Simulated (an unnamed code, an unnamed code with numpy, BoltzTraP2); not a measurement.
# Carriers in Ga2O3, part 3 of 3

Aim: where do the bands of Ga2O3 have their extrema, how heavy are electrons and holes, and what Seebeck coefficient follows?

unnamed code; DFT PBEsol, scalar-relativistic, plane waves, PAW.

So far, gap (eV): step 6 (curvature at the band edges) 2.71.

## Step 8: The same bands in BoltzTraP2

BoltzTraP2 reads the same dense bands, as an independent check.

This step: DFT PBEsol, scalar-relativistic, plane waves, PAW; rigid bands, constant relaxation time (BoltzTraP2 26.3.1).

Started as:

```sh
> btp2 -vv -n 4 interpolate -m 5 -e -0.12 -E 0.12 boltztrap.boltztrap
> btp2 -vv -n 4 integrate interpolation.bt2 250:800:250
```

Numbers of over 12 decimals in the logs are rounded to 6 here.

The log of the run:

```text
[... loader messages cut ...]
INFO    │ successfully loaded a VASP calculation
INFO    │ Fermi energy: 0.380871
INFO    │ Number of independent second-order linear response tensors: 2
INFO    │ Nvalence (before BANDANA) = 88.0
INFO    │ BANDANA output
INFO    │ 35 0.235860 0.293580 True
INFO    │ 36 0.248826 0.293580 True
INFO    │ 37 0.254361 0.311107 True
INFO    │ 38 0.275951 0.314299 True
INFO    │ 39 0.275951 0.318480 True
INFO    │ 40 0.294517 0.319978 True
INFO    │ 41 0.294517 0.321411 True
INFO    │ 42 0.309986 0.325700 True
INFO    │ 43 0.314059 0.331101 True
INFO    │ 44 0.430638 0.575179 True
INFO    │ Nvalence (after BANDANA chops off low and high lying bands) = 18.0
INFO    │ there are 189 irreducible k points in the input
INFO    │ 945 irreducible k points have been requested
INFO    │ 12 unique rotations
INFO    │ 11340 total k points in the sphere
INFO    │ 1041 irreducible k points have been generated
INFO    │ the interpolation took 0.318 s
INFO    │ about to save the results to <dir>
INFO    │ saving the results took 0.176 s
```

Elapsed: 13 s, on 4 threads of Intel Xeon at 2.50GHz (Skylake/Cascade Lake), shared host; peak memory 0.77 GiB; 14 s of CPU time.

Resolved: 1.6 or more steps of the interpolation mesh to the thermal or Fermi wavevector, and some 400 points in the thermal shell; interpolated between the rows of .condtens and .halltens to the stated doping; y agrees with x. Transport, by row:

```csv
T (K),"doping (cm^-3, + holes)",mu - E_VBM (eV),S x (uV/K),S z (uV/K),sigma/tau x (1/(Ω m s)),sigma/tau z (1/(Ω m s)),kappa_e/tau x (W/(m K s)),kappa_e/tau z (W/(m K s)),"R_H xyz, B along z (cm³/C)",resolved by the mesh
250,-1.00e21,3.868,1.2,-11.8,7.28e19,7.67e19,3.76e14,3.71e14,-0.00597,no
250,-3.00e20,3.314,-26,4.5,2.98e19,2.58e19,1.55e14,1.64e14,-0.0188,no
250,-1.00e20,3.023,-15.9,-38.6,9.82e18,8.48e18,5.89e13,6.62e13,-0.0665,no
250,-3.00e19,2.854,-31.8,-36.2,3.76e18,3.37e18,1.79e13,2.10e13,-0.19,no
250,-1.00e19,2.779,-133.3,-132.6,1.05e18,1.11e18,7.23e12,6.50e12,-0.702,no
250,-1.00e18,2.697,-266.6,-277.8,1.30e17,1.19e17,5.52e11,5.39e11,-5.84,no
250,1.00e18,0.1261,694.9,720.1,1.61e16,1.56e16,6.31e10,6.85e10,5.92,yes
250,1.00e19,0.0763,496.8,522,1.61e17,1.56e17,6.33e11,6.90e11,0.592,yes
250,3.00e19,0.0522,402.7,427.7,4.81e17,4.67e17,1.90e12,2.08e12,0.198,yes
250,1.00e20,0.0248,301,325.4,1.58e18,1.56e18,6.31e12,6.96e12,0.0594,yes
250,3.00e20,-0.0031,211.6,234.6,4.55e18,4.66e18,1.88e13,2.11e13,0.0199,yes
250,1.00e21,-0.0422,123.6,142.4,1.34e19,1.51e19,6.13e13,7.32e13,0.00596,yes
500,-1.00e21,3.867,-10,-16.6,6.88e19,6.88e19,8.51e14,7.62e14,-0.0063,yes
500,-3.00e20,3.311,-33,-20.3,2.76e19,2.61e19,3.07e14,3.18e14,-0.0203,no
500,-1.00e20,3.019,-54.9,-60.8,9.99e18,9.75e18,1.25e14,1.21e14,-0.0645,no
500,-3.00e19,2.845,-107.9,-108.8,3.42e18,3.37e18,3.56e13,3.48e13,-0.204,no
500,-1.00e19,2.756,-187.7,-187,1.16e18,1.16e18,1.12e13,1.09e13,-0.618,no
500,-1.00e18,2.635,-369.4,-373.2,1.18e17,1.16e17,1.15e12,1.08e12,-6.19,no
500,1.00e18,0.3007,787.5,813.6,1.19e16,1.41e16,9.40e10,1.27e11,5.77,yes
500,1.00e19,0.2013,589.3,615.3,1.19e17,1.41e17,9.47e11,1.27e12,0.577,yes
500,3.00e19,0.1538,494.9,520.9,3.56e17,4.22e17,2.84e12,3.82e12,0.192,yes
500,1.00e20,0.101,391.9,417.7,1.18e18,1.40e18,9.48e12,1.28e13,0.0574,yes
500,3.00e20,0.051,299.5,324.9,3.46e18,4.19e18,2.84e13,3.84e13,0.0189,yes
500,1.00e21,-0.0095,203.3,227.3,1.08e19,1.36e19,9.36e13,1.29e14,0.0054,yes
750,-1.00e21,3.864,-21.2,-22.3,6.90e19,6.67e19,1.26e15,1.18e15,-0.00627,yes
750,-3.00e20,3.305,-44.6,-40.9,2.68e19,2.59e19,4.64e14,4.60e14,-0.0208,no
750,-1.00e20,3.01,-82.6,-83.4,1.01e19,9.89e18,1.70e14,1.66e14,-0.0631,no
750,-3.00e19,2.826,-150.1,-149.3,3.31e18,3.27e18,4.93e13,4.84e13,-0.206,no
750,-1.00e19,2.72,-233.1,-232.6,1.13e18,1.12e18,1.59e13,1.55e13,-0.619,no
750,-1.00e18,2.555,-424.4,-425.2,1.15e17,1.13e17,1.58e12,1.53e12,-6.2,no
750,1.00e18,0.497,848.7,870.1,9.36e15,1.24e16,1.11e11,1.46e11,5.26,yes
750,1.00e19,0.3481,650.5,671.9,9.35e16,1.24e17,1.12e12,1.47e12,0.525,yes
750,3.00e19,0.2769,556,577.3,2.80e17,3.73e17,3.38e12,4.42e12,0.175,yes
750,1.00e20,0.1985,452.8,473.9,9.30e17,1.24e18,1.12e13,1.47e13,0.0522,yes
750,3.00e20,0.1257,359.5,380.2,2.76e18,3.70e18,3.36e13,4.40e13,0.0171,yes
750,1.00e21,0.0418,260.4,279.8,8.80e18,1.21e19,1.10e14,1.45e14,0.00488,yes
```

## Step 9: Outcome

| Quantity | Value |
| --- | --- |
| gap | 2.708 eV, indirect |
| valence-band maximum | Γ–S0 at 0.45 |
| conduction-band minimum | Γ |
| electron masses (mₑ) | 0.224, 0.224, 0.225 |
| hole masses (mₑ) | 0.677, 2.1, 3.6 |
| hole valleys | 6 |
| Seebeck coefficient at 300 K, p-type 1e19 cm⁻³ (x, y, z) | 521, 521, 544 µV/K |

What this shows: Ga2O3 has an indirect gap of 2.71 eV at this level, from Γ–S0 at 0.45 to Γ, with conductivity masses of 0.22 mₑ (from the curvature) for electrons and 1.3 mₑ for holes. The conduction valley is nearly isotropic. At 1e20 cm⁻³ and 300 K the power factor over τ is larger for holes, by a factor of 14; equal relaxation times are assumed, which favours heavy bands. Between 1e17 and 1e18 cm⁻³ the Seebeck coefficient of holes falls by 198 µV/K, the (k/e) ln 10 = 198 µV/K a decade of a non-degenerate gas. Semilocal functionals usually give gaps that are too small, and light masses that are too light along with them. Spin–orbit coupling is left out, which can shift and split bands of the heavier elements. Heavy hole masses rest on level differences of a few meV, which the changing plane-wave count disturbs at this cutoff; they can be off by a quarter.

[Launcher and loader lines and one remark on files are left out of these logs.]

[Logs are printed without paths, hosts, clocks, repeated set-up lines and the standing remarks that a program may print on its own settings, such as how far it seeks lower states.]

[Hosts, paths, dates, database ids (printed as entryN), source tags and the programs' standing remarks are cut or masked in the printed files.]
